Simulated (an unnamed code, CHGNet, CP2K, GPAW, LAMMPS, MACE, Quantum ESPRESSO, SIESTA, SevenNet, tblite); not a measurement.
**Other levels on free surface of ionic liquid triethylsulfonium Cl- with Li salt at 450 K (71 atoms)**

The cell holds 71 atoms: 18 C, 3 S, 45 H, 4 Cl and 1 Li. Its edges and angles: a = 8.913 Å, b = 8.913 Å, c = 21.571 Å, α = 90.0°, β = 90.0°, γ = 90.0°. 3 triethylsulfonium, 4 Cl-, 1 Li+ placed at random, at 1.11 g/cm³, as a film with 12 Å of vacuum; overlaps pushed apart, then 10 ps at 490 K with Joung-Cheatham ions (J. Phys. Chem. B 112, 9020 (2008)); MMFF94 bonds, angles, torsions, charges and radii (Halgren, J. Comput. Chem. 17, 490 (1996)) in harmonic and 12-6 forms; charges of ions scaled by 0.8. Snapshot after 30 ps at 450 K and fixed volume. Vacuum lies along c.

Geometry: as built.

The reference, a calculation:

```
method                                           : Kohn-Sham DFT, PBE, PAW, plane waves (unnamed code); cutoff 420 eV, Γ point, fermi-dirac smearing of 0.05 eV; PAW set soft_2
r.m.s. force component                           : 1.025 eV/Å
longest force                                    : 4.289 eV/Å
gap (highest filled to lowest empty level) : 0.8237 eV
SCF cycles                                       : 8
time                                             : 4.2 s on 8 threads of Arm Neoverse V2, shared host
CPU time                                         : 29 s
```

Runs, in no order:
A. GPAW PBE, LCAO dzp, h 0.2 Å: Kohn-Sham DFT, PBE, PAW, atomic orbitals (dzp)
B. QE PBE, sssp-1.3.0-efficiency, 45/360 Ry: Kohn-Sham DFT, PBE, SSSP efficiency 1.3.0 pseudopotentials, plane waves
C. CP2K GFN1-xTB, OT DIIS: GFN1-xTB tight binding (the program's own implementation), orbital transformation
D. MACE MPA-0 medium potential: machine-learned interatomic potential MACE MPA-0 medium, trained on PBE(+U) plane-wave data
E. CP2K PBE, DZVP-MOLOPT-SR, 800/30 Ry, OT DIIS: Kohn-Sham DFT, PBE, GTH-PBE pseudopotentials, Gaussian and plane waves, DZVP-MOLOPT-SR-GTH, orbital transformation

**Question.** Rank the runs by how far their forces lie from the reference's, least first.

B, E, D, C, A.

```
                                            run  Δ force, r.m.s. (meV/Å)  share of r.m.s. force (%)
    B. QE PBE, sssp-1.3.0-efficiency, 45/360 Ry                     8.56                      0.835
E. CP2K PBE, DZVP-MOLOPT-SR, 800/30 Ry, OT DIIS                     62.8                       6.12
                 D. MACE MPA-0 medium potential                      124                       12.1
                      C. CP2K GFN1-xTB, OT DIIS                      205                       20.0
                 A. GPAW PBE, LCAO dzp, h 0.2 Å                      308                       30.0
```

Periodic xTB results under one method name differ between programs and library versions. Machine-learned potentials mimic data converged in k, so the reference's own k-point error enters their differences. The network of contacts between molecules at the start is that of the classical potential that made the cell, and needn't be the one that DFT or experiment would give. The electronic-structure runs sample only Γ, in a cell whose shortest periodic width is 9 Å.

[Logs are printed without paths, hosts, clocks, repeated set-up lines and the standing remarks that a program may print on its own settings, such as how far it seeks lower states.]

[Hosts, paths, dates, database ids (printed as entryN), source tags and the programs' standing remarks are cut or masked in the printed files.]

[The MMFF94 radii named for the starting cell were scaled by 0.96; in molecules described by MMFF94, hydrogen bound to N, O or S took a small fixed 12-6 site in their place.]

[This study's Quantum ESPRESSO runs used version 7.5.]
